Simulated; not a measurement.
# MgPd3: unfolded bands, part 2 of 2

Aim: the bands of MgPd3 unfolded onto the small cell's zone, to see what the superstructure does to them.

DFT, LDA, plane-wave PAW, default files, scalar-relativistic (the session's first sound run).

So far: Starting point; Effective bands.

## Step 2: Effective bands (continued)

States with weight above 0.08 nearest the zero at Γ of the zone, within the window kept, -7.2 to 1.9 eV (levels that the program groups as degenerate share a row):

```
E (eV)  weight, total
 -4.26           0.16
 -4.17           0.08
 -3.94           0.32
 -3.65           0.14
 -2.09           1.09
 -1.74           0.62
 -0.90           0.62
 -0.75           0.45
 -0.49           0.14
 -0.36           0.09
```

States with weight above 0.08 nearest the zero at X of the zone, within the window kept, -7.2 to 1.9 eV (levels that the program groups as degenerate share a row):

```
E (eV)  weight, total
 -4.21           0.81
 -4.14           0.42
 -4.07           0.10
 -1.96           0.17
 -1.60           0.11
 -0.96           0.17
 -0.09           0.36
  0.03           0.54
  0.29           0.26
  0.36           0.24
```

States with weight above 0.08 nearest the zero at U of the zone, within the window kept, -7.2 to 1.9 eV (levels that the program groups as degenerate share a row):

```
E (eV)  weight, total
 -2.15           0.13
 -2.07           0.23
 -1.37           0.09
 -1.27           0.18
 -1.19           0.13
 -0.98           0.14
 -0.96           0.29
 -0.73           0.14
 -0.39           0.26
 -0.01           0.22
```

States with weight above 0.08 nearest the zero at K of the zone, within the window kept, -7.2 to 1.9 eV (levels that the program groups as degenerate share a row):

```
E (eV)  weight, total
 -3.71           0.50
 -3.25           0.26
 -2.50           0.15
 -2.08           0.34
 -1.38           0.16
 -1.36           0.15
 -1.23           0.33
 -1.03           0.24
 -0.87           0.23
  0.01           0.21
```

At this lattice the functional leaves a pressure of -8.1 GPa, which narrows the bands against the functional's own equilibrium. At the Fermi level the DOS is 8.69 states/eV a cell, and on the broadened curves Pd 4d holds 87 % of the total there.

## Step 3: With spin–orbit coupling

This step: DFT, LDA, plane-wave PAW, default files, with spin-orbit coupling.

Spin–orbit coupling splits and shifts levels of heavy atoms, so the bands are solved again with spinors.

File input.yaml:

```yaml
crystal:
  lattice:
    - [-1.9653027398, 1.9653027398, 7.8962177233]
    - [1.9653027398, -1.9653027398, 7.8962177233]
    - [1.9653027398, 1.9653027398, -7.8962177233]
  atoms:
    - { symbol: Pd, position: [0.62533074, 0.62533074, 0.0] }
    - { symbol: Pd, position: [0.37466926, 0.37466926, 0.0] }
    - { symbol: Pd, position: [0.75, 0.25, 0.5] }
    - { symbol: Pd, position: [0.25, 0.75, 0.5] }
    - { symbol: Pd, position: [0.5, 0.0, 0.5] }
    - { symbol: Pd, position: [0.0, 0.5, 0.5] }
    - { symbol: Mg, position: [0.87642897, 0.87642897, 0.0] }
    - { symbol: Mg, position: [0.12357103, 0.12357103, 0.0] }
kpoints:
  mp_grid: { grid: [12, 12, 12] }
scf:
  occupations: { method: fermi_dirac, width: 0.05 }
  n_extra_bands: 22
hamiltonian:
  xc: lda
  pseudopotentials: { kind: paw_fr }
output:
  forces: true
  stress: true
  eigenstates:
    kpoints:
      - [0.0, 0.0, 0.0]
      - [0.04160492, -0.04160492, 0.04160492]
      - [0.08320983, -0.08320983, 0.08320983]
      - [0.12481475, -0.12481475, 0.12481475]
      - [0.16641967, -0.16641967, 0.16641967]
      - [0.20802458, -0.20802458, 0.20802458]
      # [... 46 more points ...]
      - [0.41604933, -0.41604933, -0.41753133]
      - [0.45765417, -0.45765417, -0.45913617]
    e_range: [-9.0, 4.0]
    unfold: { supercell_matrix: [[3, 1, -2], [1, 3, -2], [-2, -2, 3]] }
magnetization:
  noncollinear: true
  spin_orbit: true
```

On the command line:

```sh
$ dft run input.yaml --threads 4 --pin off --max-ram 10240MiB --backend cpu --events-out ev --progress --plain --runs-dir out
```

Wall time 3.3 min (4 threads of Intel Xeon Platinum 8488C (Sapphire Rapids), shared host); peak memory 3.9 GiB; 13 min of CPU time.

Numbers from this step:

```yaml
free_energy: -44886.5225 eV
energy_at_zero_smearing: -44886.4894 eV
smearing_term_ts: 0.06613 eV
fermi_energy: 16.05 eV
pressure: -8.069 GPa
```

A(k,E), total over k along the path and E. Zero: Fermi level.

Values in eV⁻¹, 12 rows by 16 columns, each cell a mean:
```
0.04 0.05 0.25 0.61 0.10 0.12 0.54 0.11 0.03 0.05 0.13 0.11 0.55 0.04 0.05 0.13
0.05 0.14 0.40 0.61 0.09 0.11 0.24 0.08 0.05 0.05 0.12 0.52 0.65 0.12 0.09 0.28
0.38 0.26 1.17 2.36 1.37 0.45 0.61 0.24 0.34 0.36 0.25 1.84 0.97 0.91 1.12 2.39
2.50 1.89 2.80 0.79 1.65 1.60 1.59 2.54 2.57 2.48 2.56 2.07 1.29 1.11 1.41 0.85
2.84 2.80 1.30 0.60 0.94 1.37 2.02 1.99 2.67 2.58 2.28 1.68 1.69 1.23 1.07 0.68
0.61 1.48 0.40 0.12 0.50 1.68 1.77 1.72 0.77 0.99 1.63 1.57 1.92 1.92 1.19 0.17
1.15 1.23 1.61 1.28 2.36 2.38 2.18 1.21 1.16 1.07 1.02 0.44 0.96 2.54 2.47 1.57
0.40 0.60 1.82 2.06 1.08 0.60 0.87 0.53 0.38 0.41 0.73 1.57 1.22 0.39 0.73 1.80
0.07 0.90 0.12 0.35 0.12 0.07 0.07 1.05 0.07 0.08 1.09 0.31 0.16 0.05 0.08 0.28
0.74 0.64 0.03 0.05 0.03 0.02 0.03 0.58 0.86 1.01 0.28 0.03 0.03 0.02 0.02 0.05
1.27 0.05 0.02 0.02 0.02 0.01 0.01 0.04 1.15 0.99 0.03 0.02 0.01 0.01 0.01 0.02
0.05 0.02 0.01 0.01 0.01 0.01 0.01 0.02 0.05 0.05 0.01 0.01 0.01 0.01 0.01 0.01
```
Columns: k along the path (Å⁻¹) from 0 to 7.16 (not evenly spaced); rows upwards: E (eV) from -8.7 to 2.22.

Peaks of A(k,E) at the labelled points: for each region the eleven nearest the zero at most, each over 6 % of that point's highest, and the highest may be left out; weight and spread sum the levels within three half widths or 0.3 eV, so near peaks share levels. Peaks of the spectral function, the first 40 of 60 rows:

```csv
point,weight on,E (eV),A (1/eV),weight near the peak,rms spread of levels (eV)
Γ,total,-7.2,6.269,1.968,0
Γ,total,-4.28,1.578,0.753,0.139
Γ,total,-3.96,2.361,1.125,0.166
Γ,total,-3.7,1.33,0.973,0.132
Γ,total,-2.12,6.318,2.121,0.035
Γ,total,-1.74,4.478,1.241,0.014
Γ,total,-0.88,5.384,2.149,0.06
Γ,total,-0.32,1.383,0.507,0.114
X,total,-5.08,2.465,0.736,0
X,total,-4.22,7.27,2.797,0.059
X,total,-2,1.208,0.491,0.131
X,total,-1.72,0.767,0.629,0.195
X,total,-1.54,0.691,0.29,0.092
X,total,-0.94,1.191,0.325,0.014
X,total,-0.58,0.666,0.106,0.002
X,total,-0.08,4.579,1.757,0.08
X,total,0.26,2.899,1.666,0.131
X,total,0.38,3.039,1.666,0.131
U,total,-4.14,1.54,0.603,0.107
U,total,-3.7,4.242,2.471,0.151
U,total,-3.48,3.05,2.198,0.123
U,total,-2.82,1.179,0.304,0
U,total,-2.16,1.598,0.83,0.12
U,total,-2.06,1.761,0.794,0.104
U,total,-1.28,2.168,1.128,0.154
U,total,-0.96,3.128,1.405,0.14
U,total,-0.76,1.819,1.237,0.127
U,total,-0.38,1.965,0.616,0.085
U,total,-0.02,1.606,0.465,0.041
K,total,-3.3,2.056,0.601,0.047
K,total,-2.88,0.909,0.24,0.115
K,total,-2.5,1.198,0.351,0.069
K,total,-2.1,2.286,0.74,0.101
K,total,-1.36,2.705,1.265,0.112
K,total,-1.22,2.862,1.656,0.142
K,total,-1.04,2.462,1.509,0.148
K,total,-0.88,2.212,0.954,0.091
K,total,0,1.661,0.521,0.047
K,total,2.18,0.469,0.157,0.043
L,total,-2.82,2.889,1.537,0.162
```

Levels are drawn here with a half width of 0.1 eV, so heights of A(k,E) don't compare between steps with other widths.

## Step 4: Other settings: kpoints.mp_grid.grid = [18, 18, 18]

This step: DFT, LDA, plane-wave PAW, default files, scalar-relativistic; changed: kpoints.mp_grid.grid = [18, 18, 18].

Some settings are changed to see whether the read-outs move.

File input.yaml:

```yaml
crystal:
  lattice:
    - [-1.9653027398, 1.9653027398, 7.8962177233]
    - [1.9653027398, -1.9653027398, 7.8962177233]
    - [1.9653027398, 1.9653027398, -7.8962177233]
  atoms:
    - { symbol: Pd, position: [0.62533074, 0.62533074, 0.0] }
    - { symbol: Pd, position: [0.37466926, 0.37466926, 0.0] }
    - { symbol: Pd, position: [0.75, 0.25, 0.5] }
    - { symbol: Pd, position: [0.25, 0.75, 0.5] }
    - { symbol: Pd, position: [0.5, 0.0, 0.5] }
    - { symbol: Pd, position: [0.0, 0.5, 0.5] }
    - { symbol: Mg, position: [0.87642897, 0.87642897, 0.0] }
    - { symbol: Mg, position: [0.12357103, 0.12357103, 0.0] }
kpoints:
  mp_grid: { grid: [18, 18, 18] }
scf:
  occupations: { method: fermi_dirac, width: 0.05 }
  n_extra_bands: 11
hamiltonian:
  xc: lda
  pseudopotentials: { kind: paw }
output:
  forces: true
  stress: true
  eigenstates:
    kpoints:
      - [0.0, 0.0, 0.0]
      - [0.12481475, -0.12481475, 0.12481475]
      - [0.2496295, -0.2496295, 0.2496295]
      - [0.37444425, -0.37444425, 0.37444425]
      - [0.499259, -0.499259, 0.499259]
      - [-0.3124085, -0.1861115, 0.3109265]
      # [... 12 more points ...]
      - [0.24963, -0.24963, -0.251112]
      - [0.3744445, -0.3744445, -0.3759265]
    e_range: [-9.0, 4.0]
    unfold: { supercell_matrix: [[3, 1, -2], [1, 3, -2], [-2, -2, 3]] }
```

It took 46 s on 4 threads; peak memory 2.7 GiB; 3 min of CPU time.

Numbers from this step:

```yaml
free_energy: -44874.4617 eV
energy_at_zero_smearing: -44874.4284 eV
smearing_term_ts: 0.06660 eV
fermi_energy: 16.04 eV
pressure: -8.082 GPa
```

A(k,E), total over k along the path and E. Zero: Fermi level.

Ten even steps from '0' (0.01 eV⁻¹) to '9' (1.83 eV⁻¹), each cell a mean:
```
0001000000000000500000
0000000000000001100000
0002210000000004000002
0006741100000017101337
3125363112131124333243
7547135435677483322141
3753124556736993334431
8571112256587553533211
6771012334564344453420
1230002253414535555410
1111003396211311256610
2344247733322311156562
3127873422132123432358
0034222116000043210132
0041210001000322100002
0000000000000400000000
0200000000301000000000
1600000000516000000000
5100000000052000000000
2000000000020000000000
0000000000000000000000
0000000000000000000000
```
Columns: k along the path (Å⁻¹) from 0 to 7.16 (not evenly spaced); rows upwards: E (eV) from -8.7 to 1.77.

Peaks of A(k,E) at the labelled points: for each region the eleven nearest the zero at most, each over 6 % of that point's highest, and the highest may be left out; weight and spread sum the levels within three half widths or 0.3 eV, so near peaks share levels. Peaks of the spectral function:

```csv
point,weight on,E (eV),A (1/eV),weight near the peak,rms spread of levels (eV)
Γ,total,-7.2,1.575,0.984,0
Γ,total,-3.96,0.754,0.706,0.212
Γ,total,-2.08,2.051,1.71,0.166
Γ,total,-0.84,1.686,1.321,0.171
X,total,-5.06,0.703,0.368,0
X,total,-4.18,2.172,1.403,0.046
X,total,-1.94,0.373,0.303,0.183
X,total,-1.62,0.358,0.304,0.187
X,total,-0.94,0.412,0.212,0.148
X,total,0.02,1.619,1.451,0.171
U,total,-4.48,0.662,0.574,0.247
U,total,-3.66,1.559,1.415,0.208
U,total,-2.8,0.449,0.163,0.115
U,total,-2.08,0.714,0.424,0.127
U,total,-0.98,1.121,1.301,0.324
U,total,-0.42,0.717,1.113,0.367
U,total,-0.06,0.544,0.527,0.208
K,total,-4.26,0.85,1.41,0.253
K,total,-3.76,1.659,1.669,0.328
K,total,-3.28,0.806,1.414,0.286
K,total,-2.48,0.524,0.588,0.289
K,total,-2.08,0.745,0.544,0.231
K,total,-1.24,1.211,1.152,0.209
K,total,0,0.486,0.272,0.102
L,total,-5.04,0.673,0.36,0.017
L,total,-4.4,0.938,0.638,0.099
L,total,-2.66,1.265,1.203,0.258
L,total,-2.28,0.873,1.2,0.305
L,total,-1.64,0.712,0.646,0.322
L,total,-1.06,0.803,0.679,0.257
L,total,-0.08,1.378,1.436,0.198
L,total,0.22,1.516,1.764,0.321
L,total,0.72,0.795,1.087,0.237
W,total,-3.98,1.167,1.143,0.28
W,total,-3.4,1.463,1.846,0.401
W,total,-2.82,0.908,1.272,0.382
W,total,-2.48,1.058,1.021,0.254
W,total,-1.22,1.022,0.738,0.209
W,total,-0.02,0.871,0.516,0
```

Levels are drawn here with a half width of 0.2 eV, so heights of A(k,E) don't compare between steps with other widths.

The free energy moves by 0.1 meV an atom against the base run.

## Step 5: What came out

| Quantity | Value |
| --- | --- |
| least gap of the main run, on its meshes and path | under 0.05 eV or none |
| weight of the stored levels near the edges (6 eV each way at most) held by levels of under half a state | 72 %, in 21.9 levels a point |
| strongest listed peak within 13 eV of the zero, at 1486.7 eV | 1.4 eV binding, mostly Pd 4d |
| strongest listed peak within 13 eV of the zero, at 21.2 eV | 1.4 eV binding, mostly Pd 4d |
| Pd 4d centre of the filled part | -2.45 eV (9.6 states an atom) |

In words: In MgPd3, 7 % of the unfolded weight of the stored levels near the edges (6 eV each way at most) lies in levels of weight 0.8 or more, which follow one band of the small cell, and 72 % in levels under 0.5; close or degenerate levels can share a band's weight without a visible splitting, and the cell has no clear gap on its mesh. The structure comes from a computed Materials Project entry, not from a measurement. The small cell is a construct: the lattice that results if the sites told apart by the superstructure are taken as alike. No such crystal need exist. Point labels of the unfolded spectra are those of the small cell's ideal zone; band tables of other cells use their own zones, and a strained cell shifts the points a little. In an ordered cell, fractional weights come from the new period, which folds the small cell's bands onto each other and mixes them.

[Logs are printed without paths, hosts, clocks, repeated set-up lines and the standing remarks that a program may print on its own settings, such as how far it seeks lower states.]

[Hosts, paths, dates, database ids (printed as entryN), source tags and the programs' standing remarks are cut or masked in the printed files.]

[Maps of the electrostatic potential energy from the program leave out the sawtooth potential of an applied field or a dipole correction, so their vacuum need not be flat; work functions include it.]
